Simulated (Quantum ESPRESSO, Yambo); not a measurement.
# BAs (F-43m): G0W0 with and without spin-orbit coupling, part 2 of 2

Is the spin-orbit change of the gap of BAs (F-43m) the same in DFT and in GW?

Quantum ESPRESSO 7.5 and Yambo 5.3.0; PBE and many-body steps on it, plane waves. Known limits of the many-body steps: not at the basis limit; no spin-orbit coupling in some runs; coarse k mesh.

So far. Step 4 (Scalar-relativistic): The gap on the mesh goes from 1.45 eV to 1.99 eV, a correction of +0.54 eV. Step 5 (Empty states on the mesh, 4×4×4 mesh, 288 bands): On this mesh the gap is 1.385 eV.

### 7. With spin-orbit coupling

This step: G0W0 on PBE with spin-orbit coupling, plane waves, norm-conserving pseudopotentials.

Contents of gw4.in:

```
HF_and_locXC
gw0
dyson
ppa
em1d
rim_cut
RandQpts= 1000000
RandGvec= 1 RL
EXXRLvcs= 100 Ry
VXCRLvcs= 400 Ry
Chimod= "HARTREE"
% BndsRnXp
 1 | 288 |
%
NGsBlkXp= 17 Ry
% LongDrXp
 1 | 1 | 1 |
%
% GbndRnge
 1 | 288 |
%
DysSolver= "n"
ExtendOut
PPAPntXp= 27.21138 eV
% QPkrange
 1 | 1 | 23 | 30 |
 7 | 7 | 23 | 30 |
%
```

Launch:

```bash
OMP_NUM_THREADS=1 mpirun -n 4 yambo -F gw4.in -J gw4 -C gw4 > gw4.log
```

What it wrote:

```text
 Yambo, version 5.3.0

 [02] CORE Variables Setup
 =========================

  [... cell, symmetries and grids as in the set-up ...]

  [02.05] Energies & Occupations
  ==============================

  [X] === General ===
  [X] Electronic Temperature                        :  0.000000  0.000000 [eV K]
  [X] Bosonic    Temperature                        :  0.000000  0.000000 [eV K]
  [X] Finite Temperature mode                       : no
  [X] El. density                                   :  0.95404E+24 [cm-3]
  [X] Fermi Level                                   :  12.23367 [eV]

  [X] === Gaps and Widths ===
  [X] Conduction Band Min                           :  1.384909 [eV]
  [X] Valence Band Max                              :  0.000000 [eV]
  [X] Filled Bands                                  :  26
  [X] Empty Bands                                   :   27  288
  [X] Direct Gap                                    :  3.083061 [eV]
  [X] Direct Gap localized at k                     :  1
  [X] Indirect Gap                                  :  1.384909 [eV]
  [X] Indirect Gap between kpts                     :   1   7
  [X] Last valence band width                       :  5.234831 [eV]
  [X] 1st conduction band width                     :  3.818586 [eV]

 [03] Transferred momenta grid and indexing
 ==========================================

 IBZ Q-points                                      :   8
 BZ  Q-points                                      :   64

 K/Q-points units:
 rlu = crystal or reduced units; cc = cartesian coordinates; iku = interal k-units

 Q [1]          [rlu]:  0.000000  0.000000  0.000000
 Q [2]          [rlu]:  0.31652E-17  0.31652E-17  0.25000
 Q [3]          [rlu]: -0.63303E-17 -0.63303E-17 -0.50000
[...]
NLCC RL compoments                               :  24933
  PP Number of Atomic Species                      :  2
  NLCC RL compoments                               :  24933

 [xc] E_xc :  -25.05805 [Ha]
      E_xc :  -50.11609 [Ry]

  Local XC kind (lXC) : Perdew, Burke & Ernzerhof(X)+Perdew, Burke & Ernzerhof(C)
  Non-Local XC kind (nlXC) : Hartree-Fock

  Corrections @ K [1] :  [eV]
 <23|nlXC|23> = -15.54252 -0.96852E-17 <23|lXC|23> = -14.15394 -0.23623E-16
 <24|nlXC|24> = -15.54255  0.25685E-17 <24|lXC|24> = -14.15394  0.94415E-16
 <25|nlXC|25> = -15.54247 -0.35721E-18 <25|lXC|25> = -14.15394  0.94408E-16
[...]
Corrections @ K [7] :  [eV]
[...]
<29|nlXC|29> = -7.014411  0.21280E-17 <29|lXC|29> = -11.35489  0.17698E-16
 <30|nlXC|30> = -7.014411  0.95273E-18 <30|lXC|30> = -11.35489 -0.29498E-16

 [08] Dyson equation: Newton solver
 ==================================

  [08.01] G0W0 (W PPA)
  ====================

  [  GW  ] Bands range     :    1  288
  [GW/PPA] G damping       :  0.100000 [eV]

  QP @ state[ 1 ] K range:  1  1
  QP @ state[ 1 ] b range:  23  30
  QP @ state[ 2 ] K range:   7   7
  QP @ state[ 2 ] b range:  23  30

   Sc/G bands                                       :    1  288
   Sc/G damping                                     :  0.100000 ev
   Sc bands terminator                              : no
   Sx RL components                                 :  3143

   QP @ state[ 1 ] K range                          :  1  1
   QP @ state[ 1 ] b range                          :  23  30
   QP @ state[ 2 ] K range                          :   7   7
   QP @ state[ 2 ] b range                          :  23  30
   GF energies kind                                 : Perdew, Burke & Ernzerhof(X)+Perdew, Burke & Ernzerhof(C)
   GF WF`s kind                                     : Perdew, Burke & Ernzerhof(X)+Perdew, Burke & Ernzerhof(C)
   Xs energies kind                                 : Perdew, Burke & Ernzerhof(X)+Perdew, Burke & Ernzerhof(C)
   Xs WF`s kind                                     : Perdew, Burke & Ernzerhof(X)+Perdew, Burke & Ernzerhof(C)

 [11] Game Over & Game summary
```

Numbers from this step:

* G0W0 gap on the points computed: 1.919 eV
* starting gap on the mesh: 1.385 eV
* k of the valence top: 0, 0, 0
* k of the conduction bottom: 0, -0.5, -0.5
* least direct G0W0 gap on the computed points: 3.932 eV
* Z at the valence top: 0.8053
* Z at the conduction bottom: 0.8156

Against G0W0 in Yambo (4×4×4 mesh, 144 bands, screening to 231.3 eV, Godby-Needs plasmon pole), the gap moves by −0.069 eV.

### 8. The runs together

| run | mesh | bands | screening cutoff (eV) | DFT gap (eV) | gap on the mesh (eV) | direct (eV) |
| --- | --- | --- | --- | --- | --- | --- |
| scalar-relativistic | 4×4×4 | 144 | 231.3 | 1.451 | 1.988 | 4.134 |
| with spin-orbit coupling | 4×4×4 | 288 | 231.3 | 1.385 | 1.919 | 3.932 |

### 9. Summary of results

| Item | Value |
| --- | --- |
| scalar-relativistic | 1.988 eV |
| with spin-orbit coupling | 1.919 eV |
| known limits | not at the basis limit; no spin-orbit coupling in some runs; coarse k mesh |

With spin-orbit coupling: −0.069 eV against scalar-relativistic, −0.066 eV of it in the start. Against experiment, by with spin-orbit coupling: the direct gap of 3.93 eV lies −0.19 eV from the measured 4.12 eV (direct, 300 K, 2019); the gap of 1.92 eV lies +0.10 eV from the measured 1.82 eV (indirect, 300 K, 2019); the gap of 1.92 eV lies −0.10 eV from the measured 2.02 eV (indirect, 300 K, 2019). An exciton line or allowed optical edge lies below the quasiparticle gap by the binding energy; a forbidden edge can push the onset above it. These are gaps on the mesh, at modest bands and cutoff. The calculation has static nuclei and no excitons; a measured gap holds zero-point and thermal motion, which mostly lowers it. Bands and cutoff are finite, so the gap is not at the basis limit. The miss can reach some tenths of an eV and take either sign; the mesh is an error of its own. In the G0W0 runs levels were corrected at 2 k points alone, so a gap called «on the mesh» is the least over those, and an edge elsewhere would be missed. A denser mesh or path gives a starting gap of 1.21 eV: the GW mesh misses a band edge, so its gaps are not the fundamental one. The 4×4×4 mesh is coarse for this cell, which bears on the long-range parts of exchange and screening.

[Paths, hosts, dates, memory and timing lines, banners, echoed tables and standing remarks are left out of the program output.]

[Logs are printed without paths, hosts, clocks, repeated set-up lines and the standing remarks that a program may print on its own settings, such as how far it seeks lower states.]

[Runs of the session that timed out or met a known fault of the program may be left out.]

[Hosts, paths, dates, database ids (printed as entryN), source tags and the programs' standing remarks are cut or masked in the printed files.]
